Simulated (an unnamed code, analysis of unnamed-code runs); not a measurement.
**Charge state −1 of V_Na in Na2WO4 (Fd-3m)**

One charge state (−1) of a vacancy in Na2WO4 (Fd-3m), run in a cell of 56 host atoms with 1 Na taken out.

Main program and level: unnamed code; plane-wave PAW DFT, PBEsol; relaxation and single points of a defect supercell at fixed charge in a uniform background.

## (1) Starting point

The cell holds 55 atoms: 15 Na, 8 W and 32 O. Its edges and angles: a = 9.109 Å, b = 9.109 Å, c = 9.109 Å, α = 90.0°, β = 90.0°, γ = 90.0°. It derives from Na2WO4 (space group Fd-3m). Nearest the centre at fractional (0.875, 0.375, 0.625): O46 at 2.39 Å, O38 at 2.39 Å, O27 at 2.39 Å, O42 at 2.39 Å, O54 at 2.39 Å, O28 at 2.39 Å, Na3 at 3.22 Å, Na14 at 3.22 Å. The cell carries charge −1.

Screening for the image-charge correction: ε∞ = 2.87, ε0 = 6.09, from a response run on this crystal (DFPT, PBEsol) at that run's own cell.

The cell's shortest repeat is 9.1 Å.

## (2) Relaxation, PBEsol

Random displacements of about 0.05 Å break the site symmetry at the start, so that the relaxation can reach a distorted minimum if there is one. Forces are taken at the zone centre alone. The cell holds 1 electron more than the neutral one, with a uniform background that keeps it neutral on the whole.

Input file qm1.relax_smeared/input.yaml:

```yaml
crystal:
  lattice:
    - [9.1091061, 0.0, 0.0]
    - [0.0, 9.1091061, 0.0]
    - [0.0, 0.0, 9.1091061]
  atoms:
    - { symbol: Na, position: [0.125, 0.375, 0.375] }
    - { symbol: Na, position: [0.125, 0.875, 0.875] }
    - { symbol: Na, position: [0.625, 0.375, 0.875] }
    - { symbol: Na, position: [0.625, 0.875, 0.375] }
    - { symbol: Na, position: [0.375, 0.125, 0.375] }
    - { symbol: Na, position: [0.375, 0.625, 0.875] }
    - { symbol: Na, position: [0.875, 0.125, 0.875] }
    - { symbol: Na, position: [0.875, 0.625, 0.375] }
    - { symbol: Na, position: [0.375, 0.375, 0.125] }
    - { symbol: Na, position: [0.375, 0.875, 0.625] }
    - { symbol: Na, position: [0.875, 0.375, 0.625] }
    - { symbol: Na, position: [0.875, 0.875, 0.125] }
    - { symbol: Na, position: [0.125, 0.125, 0.125] }
    - { symbol: Na, position: [0.125, 0.625, 0.625] }
    - { symbol: Na, position: [0.625, 0.125, 0.625] }
    - { symbol: Na, position: [0.625, 0.625, 0.125] }
    - { symbol: W, position: [0.25, 0.25, 0.75] }
    - { symbol: W, position: [0.25, 0.75, 0.25] }
    - { symbol: W, position: [0.75, 0.25, 0.25] }
    - { symbol: W, position: [0.75, 0.75, 0.75] }
    - { symbol: W, position: [0.0, 0.0, 0.5] }
    - { symbol: W, position: [0.0, 0.5, 0.0] }
    - { symbol: W, position: [0.5, 0.0, 0.0] }
    - { symbol: W, position: [0.5, 0.5, 0.5] }
    - { symbol: O, position: [0.36328797, 0.13671203, 0.63671203] }
    - { symbol: O, position: [0.36328797, 0.63671203, 0.13671203] }
    - { symbol: O, position: [0.86328797, 0.13671203, 0.13671203] }
    - { symbol: O, position: [0.86328797, 0.63671203, 0.63671203] }
    - { symbol: O, position: [0.13671203, 0.36328797, 0.63671203] }
    - { symbol: O, position: [0.13671203, 0.86328797, 0.13671203] }
    - { symbol: O, position: [0.63671203, 0.36328797, 0.13671203] }
    - { symbol: O, position: [0.63671203, 0.86328797, 0.63671203] }
    - { symbol: O, position: [0.13671203, 0.13671203, 0.86328797] }
    - { symbol: O, position: [0.13671203, 0.63671203, 0.36328797] }
    - { symbol: O, position: [0.63671203, 0.13671203, 0.36328797] }
    - { symbol: O, position: [0.63671203, 0.63671203, 0.86328797] }
    - { symbol: O, position: [0.36328797, 0.36328797, 0.86328797] }
    - { symbol: O, position: [0.36328797, 0.86328797, 0.36328797] }
    - { symbol: O, position: [0.86328797, 0.36328797, 0.36328797] }
    - { symbol: O, position: [0.86328797, 0.86328797, 0.86328797] }
    - { symbol: O, position: [0.38671203, 0.11328797, 0.11328797] }
    - { symbol: O, position: [0.38671203, 0.61328797, 0.61328797] }
    - { symbol: O, position: [0.88671203, 0.11328797, 0.61328797] }
    - { symbol: O, position: [0.88671203, 0.61328797, 0.11328797] }
    - { symbol: O, position: [0.11328797, 0.38671203, 0.11328797] }
    - { symbol: O, position: [0.11328797, 0.88671203, 0.61328797] }
    - { symbol: O, position: [0.61328797, 0.38671203, 0.61328797] }
    - { symbol: O, position: [0.61328797, 0.88671203, 0.11328797] }
    - { symbol: O, position: [0.11328797, 0.11328797, 0.38671203] }
    - { symbol: O, position: [0.11328797, 0.61328797, 0.88671203] }
    - { symbol: O, position: [0.61328797, 0.11328797, 0.88671203] }
    - { symbol: O, position: [0.61328797, 0.61328797, 0.38671203] }
    - { symbol: O, position: [0.38671203, 0.38671203, 0.38671203] }
    - { symbol: O, position: [0.38671203, 0.88671203, 0.88671203] }
    - { symbol: O, position: [0.88671203, 0.38671203, 0.88671203] }
    - { symbol: O, position: [0.88671203, 0.88671203, 0.38671203] }
  supercell: [1, 1, 1]
  defects: [{ vacancy: 10 }]
total_charge: -1
basis:
  ecutwfc: 420
  xc_grid: 2
hamiltonian:
  xc: pbesol
kpoints:
  mp_grid: { grid: [1, 1, 1] }
scf:
  occupations: { method: fermi_dirac, width: 0.01 }
  max_iter: 100
output:
  forces: true
  charged_corrections: { epsilon: 2.87, static_epsilon: 6.09 }
relax:
  f_tol: 0.01
  max_steps: 80
  random_displacement: { amplitude: 0.05, seed: 202 }
checkpoint:
  write: "../qm1.relax_smeared.run"
  compress: false
  write_wavefunctions: true
  write_every: 100000
```

Command:

```bash
dft run input.yaml --threads 4 --pin off --max-ram 7536MiB --backend cpu --events-out ev --progress --plain --runs-dir out
```

Numbers of over 12 decimals in the logs are rounded to 6 here.

The program printed:

```text
[... repeated set-up lines and file paths are left out, and long positions are rounded to six places ...]
Engine: dft, aarch64-unknown-linux-gnu
Pseudopotentials: kind: paw
Pseudopotential: Na, paw, valence charge 9, recommended cutoff 420 eV (normal), Na.paw
Pseudopotential: W, paw, valence charge 14, recommended cutoff 420 eV (normal), W.paw
Pseudopotential: O, paw, valence charge 6, recommended cutoff 420 eV (normal), O.paw
Functional definition: PBEsol
  exchange = pbesol_x
  correlation = pbesol_c
Crystal: 55 atoms, lattice volume = 755.835 Å³
Basis set: ecut = 420 eV, 14771 PW (Γ), exchange–correlation on 128×128×128 points (8 copies of the dense FFT grid, shifted against one another)
Bands: 275, of which v1, the nominal top of the filled ones, is band 220 counted from 1 (219 counted from 0)
Symmetry: 1 space group operations
k-points: 1
Non-local potential: Na, projectors of the file, l = 0: 3, l = 1: 2, l = 2: 1
Non-local potential: W, projectors of the file, l = 0: 3, l = 1: 2, l = 2: 2, l = 3: 1
Non-local potential: O, projectors of the file, l = 0: 2, l = 1: 2, l = 2: 1
PAW form: soft (Blöchl's): semilocal exchange-correlation on the pseudo side does not see the compensation charge
PAW frozen core: Na, regenerated for the run's functional, and the local potential with it (the file was generated under x = pbe(κ = 0.804, μ = 0.219515), c = pbe(β = 0.066725))
PAW frozen core: W, regenerated for the run's functional, and the local potential with it (the file was generated under x = pbe(κ = 0.804, μ = 0.219515), c = pbe(β = 0.066725))
PAW frozen core: O, regenerated for the run's functional, and the local potential with it (the file was generated under x = pbe(κ = 0.804, μ = 0.219515), c = pbe(β = 0.066725))
PAW one-centre angular grid: Na, 110 points (default); XC on 64 Gauss nodes
PAW one-centre angular grid: W, 590 points (default); XC on 64 Gauss nodes
PAW one-centre angular grid: O, 110 points (default); XC on 64 Gauss nodes
Initial density: superposition of atomic densities (neutral atoms scaled as one to the charged cell's electrons: chi_scale 0, normalization atom), corrected by the library's trained network
Initial wavefunctions: pseudopotential atomic-orbital guess
Functional: x = pbesol(κ = 0.804, μ = 0.123457), c = pbesol(β = 0.046)
SCF iter   1: F=—  HF=-122166.782222 eV  |F-HF|=—  |Δ(HF+E_count)|=         —  Δρ=1.72e-2  dr2=1.98e0  ethr=1.77e-3  ⟨swp⟩=6.0  Hψ=931  notcnv=0  defer=31
preconditioner: auto → Resta (q_TF=auto, 2.493 Å⁻¹)  ε∞=3.5  [insulator: Δε(μ)=4.427 eV  Ē_g=15.965 eV  σ=0.010 eV  W_gap=1.00  n_scr=202 (ndim 8)  ℏωp=25.1 eV  f_vac=0.063  D(μ)=0.00/eV (n_scr^D=0)  ε∞_Penn≈3.5]
SCF iter   2: F=—  HF=-122166.375643 eV  |F-HF|=—  |Δ(HF+E_count)|=   4.07e-1  Δρ=6.49e-3  dr2=3.70e-1  ethr=4.50e-4  ⟨swp⟩=2.0  Hψ=439  notcnv=0  defer=47
SCF iter   3: F=—  HF=-122166.301193 eV  |F-HF|=—  |Δ(HF+E_count)|=   7.45e-2  Δρ=1.97e-3  dr2=3.39e-2  ethr=8.40e-5  ⟨swp⟩=3.0  Hψ=340  notcnv=0  defer=47
SCF iter   4: F=—  HF=-122166.292663 eV  |F-HF|=—  |Δ(HF+E_count)|=   8.53e-3  Δρ=7.93e-4  dr2=6.64e-3  ethr=7.70e-6  ⟨swp⟩=3.0  Hψ=416  notcnv=0  defer=47
SCF iter   5: F=—  HF=-122166.291804 eV  |F-HF|=—  |Δ(HF+E_count)|=   8.60e-4  Δρ=5.21e-4  dr2=2.35e-3  ethr=1.51e-6  ⟨swp⟩=2.0  Hψ=361  notcnv=0  defer=47
SCF iter   6: F=—  HF=-122166.298550 eV  |F-HF|=—  |Δ(HF+E_count)|=   6.75e-3  Δρ=1.15e-4  dr2=9.58e-5  ethr=5.34e-7  ⟨swp⟩=2.0  Hψ=378  notcnv=0  defer=47
SCF iter   7: F=—  HF=-122166.298591 eV  |F-HF|=—  |Δ(HF+E_count)|=   4.10e-5  Δρ=9.09e-5  dr2=6.06e-5  ethr=2.18e-8  ⟨swp⟩=2.0  Hψ=356  notcnv=0  defer=47
SCF iter   8: F=-122166.298591 eV  HF=-122166.298591 eV  |F-HF|=1.00e-7  |Δ(HF+E_count)|=   6.19e-7  Δρ=1.81e-5  dr2=2.11e-6  ethr=5.68e-10  ⟨swp⟩=3.0  Hψ=978  notcnv=0
SCF 1 converged in 8 iterations: F = -122166.298591 eV  dr2 = 2.11e-6
  greatest PAW one-centre occupation: 1.000 electrons in one spin orbital (limit 2), on the W atom at site 20 (counted from 0), in its partial waves of l = 0
relax step   1: F+E_penalty+E_count = -122166.29859068 eV  Δ(F+E_penalty+E_count) = +0.000e0 eV  max|allowed force component| = 5.537e0 eV/Å  Δτ_max = 0.0000 Å  (8 SCF iters, dr2 threshold 2.50e-6 eV, accepted)
[... the SCF cycles and remarks between the steps are left out from here to the last step ...]
relax step   2: F+E_penalty+E_count = -122167.83205187 eV  Δ(F+E_penalty+E_count) = -1.533e0 eV  max|allowed force component| = 7.134e-1 eV/Å  Δτ_max = 0.1805 Å  (7 SCF iters, dr2 threshold 1.00e-4 eV, accepted)
relax step   3: F+E_penalty+E_count = -122167.96365008 eV  Δ(F+E_penalty+E_count) = -1.316e-1 eV  max|allowed force component| = 3.467e-2 eV/Å  Δτ_max = 0.1023 Å  (6 SCF iters, dr2 threshold 3.18e-5 eV, accepted)
relax step   4: F+E_penalty+E_count = -122167.96365750 eV  Δ(F+E_penalty+E_count) = -7.428e-6 eV  max|allowed force component| = 3.530e-2 eV/Å  Δτ_max = 0.0000 Å  (6 SCF iters, accepted)
SCF iter   1: F=—  HF=-122167.959725 eV  |F-HF|=—  |Δ(HF+E_count)|=         —  Δρ=6.26e-4  dr2=1.98e-3  ethr=8.08e-6  ⟨swp⟩=5.0  Hψ=556  notcnv=0  defer=46
SCF iter   2: F=—  HF=-122167.959367 eV  |F-HF|=—  |Δ(HF+E_count)|=   3.58e-4  Δρ=3.56e-4  dr2=5.32e-4  ethr=4.51e-7  ⟨swp⟩=1.0  Hψ=317  notcnv=0  defer=46
SCF iter   3: F=—  HF=-122167.959256 eV  |F-HF|=—  |Δ(HF+E_count)|=   1.12e-4  Δρ=1.74e-4  dr2=2.03e-4  ethr=1.21e-7  ⟨swp⟩=2.0  Hψ=374  notcnv=0  defer=46
SCF iter   4: F=—  HF=-122167.959201 eV  |F-HF|=—  |Δ(HF+E_count)|=   5.52e-5  Δρ=2.30e-5  dr2=2.87e-6  ethr=4.62e-8  ⟨swp⟩=2.0  Hψ=384  notcnv=0  defer=46
SCF iter   5: F=—  HF=-122167.964143 eV  |F-HF|=—  |Δ(HF+E_count)|=   4.94e-3  Δρ=2.87e-5  dr2=5.33e-6  ethr=6.53e-10  ⟨swp⟩=4.0  Hψ=615  notcnv=0  defer=46
SCF iter   6: F=—  HF=-122167.964143 eV  |F-HF|=—  |Δ(HF+E_count)|=   4.11e-8  Δρ=1.11e-5  dr2=8.62e-7  ethr=6.53e-10  ⟨swp⟩=2.0  Hψ=382  notcnv=0  defer=46
SCF iter   7: F=—  HF=-122167.964144 eV  |F-HF|=—  |Δ(HF+E_count)|=   5.72e-7  Δρ=7.96e-6  dr2=5.14e-7  ethr=1.96e-10  ⟨swp⟩=2.0  Hψ=429  notcnv=0  defer=46
SCF iter   8: F=-122167.964144 eV  HF=-122167.964144 eV  |F-HF|=3.34e-8  |Δ(HF+E_count)|=   6.02e-8  Δρ=2.14e-6  dr2=4.81e-8  ethr=2.27e-11  ⟨swp⟩=3.0  Hψ=906  notcnv=0
SCF 5 converged in 8 iterations: F = -122167.964144 eV  dr2 = 4.81e-8
relax step   5: F+E_penalty+E_count = -122167.96414364 eV  Δ(F+E_penalty+E_count) = -4.861e-4 eV  max|allowed force component| = 2.329e-3 eV/Å  Δτ_max = 0.0091 Å  (8 SCF iters, accepted)
NSCF: frozen V_eff on 1 k-points
the band table was solved once a step of the walk had ended and its energy, with any forces and stress, was formed, with the checks that follow a solve (1060 applications of the Hamiltonian). They found nothing against the state; [...]
SCF converged after 8 iterations
Free energy (F): -122167.964144 eV
Harris-Foulkes:  -122167.964144 eV  (|F-HF|=3.34e-8)
Internal energy: -122167.964144 eV  (E = F + TS)
E sigma→0 (E₀):  -122167.964144 eV
Fermi energy:    6.673750 eV
--- Per-component energies (eV) ---
  E_band       = -5719.942554
  E_kinetic    = 10985.956343
  E_local      = -40165.696977  (includes V_loc(G=0)·N_el)
  E_nonlocal   = 3308.203389
  E_hartree    = 14256.837372
  E_xc         = -5019.266066
  E_vxc        = -5629.532826  (∫ρ·V_xc dr)
  E_paw        = -76159.372926  (= ΣΔE_a)
  E_vpaw       = -2732.628537  (= ΣTr[D̂ρ^β])
  E_aug_tail   = 0.078909  (compensation charges beyond the density's cutoff)
  E_ewald      = -29378.428144
  E_core_change = 3.723957  (= ΣΔE_core)
  E_smearing   = -0.000000  (= −TS)
  E_closure    = -0.000000  (closes the sum)
  E_deformation_potential = -13.931421  (in the stress; not in F)
  Σ components = -122167.964144   (vs F -122167.964144, Δ=0.00e0)
--- Forces (eV/Å), atoms counted from 1 ---
  atom   1  Na     0.00014428    -0.00056716    -0.00037717
  atom   2  Na     0.00141141     0.00052656     0.00077388
  atom   3  Na     0.00041940     0.00025326    -0.00071193
  [... 3 atoms left out ...]
  atom   7  Na     0.00071229     0.00063390    -0.00052737
  atom   8  Na     0.00050052    -0.00060728     0.00021891
  [... 5 atoms left out ...]
  atom  14  Na    -0.00032884     0.00037127    -0.00010093
  [... 12 atoms left out ...]
  atom  27  O     -0.00110728    -0.00105882     0.00019851
  atom  28  O     -0.00073451    -0.00075409     0.00006472
  [... 9 atoms left out ...]
  atom  38  O     -0.00086654     0.00002613     0.00033728
  [... 3 atoms left out ...]
  atom  42  O     -0.00062826     0.00094566     0.00009215
  [... 3 atoms left out ...]
  atom  46  O      0.00107133     0.00078535    -0.00071803
  [... 7 atoms left out ...]
  atom  54  O      0.00028386     0.00054194    -0.00138371
  [... 1 atom left out ...]
  max |Σ_I F_I| component: 1.04e-4 eV/Å
--- Charged-cell corrections in eV (Makov–Payne, q = -1.000 e, ε = 6.090) ---
  F (periodic)     = -122167.964144  (uncorrected; the corrections below are reported, never added to it)
  E_corr1          = +0.368242  (monopole, q²α_M/2εL)
  F Makov-Payne    = -122167.595901  (F + E_corr1; no measured alignment; for a localised charge, not one spread in a band: unchecked)
  no potential alignment in this run, which stands beside a crystal: run the host's input off dft write-host-input, and read the two finished runs by dft place-levels (neither reads a slab, a wire or a sheet, whose cell leaves a vacuum)
--- Band table (eV) ---
  k-point 0: bands = ["-68.7719", "-68.7718", "-68.6424", "-68.6419", [... 267 left out ...] "14.2058", "14.2130", "14.2681", "14.2683"]
--- Relaxed structure (5 steps of the walk, 5 accepted, 0 SCFs on fresh bases) ---
  F+E_penalty+E_count = -122167.96414364 eV   max|allowed force component| = 2.329e-3 eV/Å
  atoms:
    - { symbol: Na, position: [0.114937, 0.369162, 0.384589] }
    - { symbol: Na, position: [0.123799, 0.874720, 0.872581] }
    - { symbol: Na, position: [0.635752, 0.380266, 0.863716] }
    [... 3 atoms left out ...]
    - { symbol: Na, position: [0.880911, 0.135105, 0.863747] }
    - { symbol: Na, position: [0.869749, 0.614297, 0.384525] }
    [... 5 atoms left out ...]
    - { symbol: Na, position: [0.635823, 0.135134, 0.618550] }
    [... 12 atoms left out ...]
    - { symbol: O, position: [0.861817, 0.650859, 0.637645] }
    - { symbol: O, position: [0.151505, 0.361223, 0.637711] }
    [... 9 atoms left out ...]
    - { symbol: O, position: [0.861826, 0.361145, 0.348003] }
    [... 3 atoms left out ...]
    - { symbol: O, position: [0.888960, 0.098600, 0.610597] }
    [... 3 atoms left out ...]
    - { symbol: O, position: [0.599195, 0.388256, 0.610563] }
    [... 7 atoms left out ...]
    - { symbol: O, position: [0.888882, 0.388243, 0.900294] }
    [... 1 atom left out ...]
```

Wall time 24 s (4 threads of Arm Neoverse V1, shared host); peak memory 0.95 GiB; 87 s of CPU time.

The steps of the relaxation:

| step | energy less that of the first step (eV) | largest force component (eV/Å) |
| --- | --- | --- |
| 1 | 0.0000 | 5.5368 |
| 2 | -1.5335 | 0.7134 |
| 3 | -1.6651 | 0.0347 |
| 4 | -1.6651 | 0.0353 |
| 5 | -1.6656 | 0.0023 |

The atoms that moved most (Å, from the sites as typed, ahead of the random displacement, the mean shift of all atoms taken out):

| atom | dx | dy | dz | length |
| --- | --- | --- | --- | --- |
| Na14 | 0.095 | 0.095 | -0.051 | 0.144 |
| Na1 | -0.095 | -0.051 | 0.095 | 0.144 |
| Na8 | -0.051 | -0.095 | 0.095 | 0.144 |
| Na3 | 0.095 | 0.051 | -0.095 | 0.143 |
| Na13 | -0.095 | -0.094 | 0.050 | 0.143 |
| Na7 | 0.051 | 0.095 | -0.095 | 0.143 |
| O54 | 0.016 | 0.017 | 0.132 | 0.134 |
| O46 | -0.132 | 0.017 | -0.017 | 0.134 |

The largest force component ends at 0.0023 eV/Å, within the tolerance of 0.01 eV/Å. The energy fell by 1.67 eV, counted from the randomly displaced start.

Neighbours of the ideal centre at the end:

| atom | distance (Å) |
| --- | --- |
| O54 | 2.514 |
| O27 | 2.518 |
| O46 | 2.519 |
| O42 | 2.524 |
| O28 | 2.524 |
| O38 | 2.529 |
| Na3 | 3.079 |
| Na7 | 3.083 |
| Na14 | 3.086 |
| Na13 | 3.087 |
| Na8 | 3.091 |
| Na1 | 3.094 |

(Continued in part 2 of 2.)

[Logs are printed without paths, hosts, clocks, repeated set-up lines and the standing remarks that a program may print on its own settings, such as how far it seeks lower states.]

[Hosts, paths, dates, database ids (printed as entryN), source tags and the programs' standing remarks are cut or masked in the printed files.]

[A defect's name tells the site on which it was built; relaxed atoms can leave that site.]

[For some hosts the program warned that the k-mesh of the response run may be too coarse for force constants and the static dielectric constant; such warnings are not shown here.]
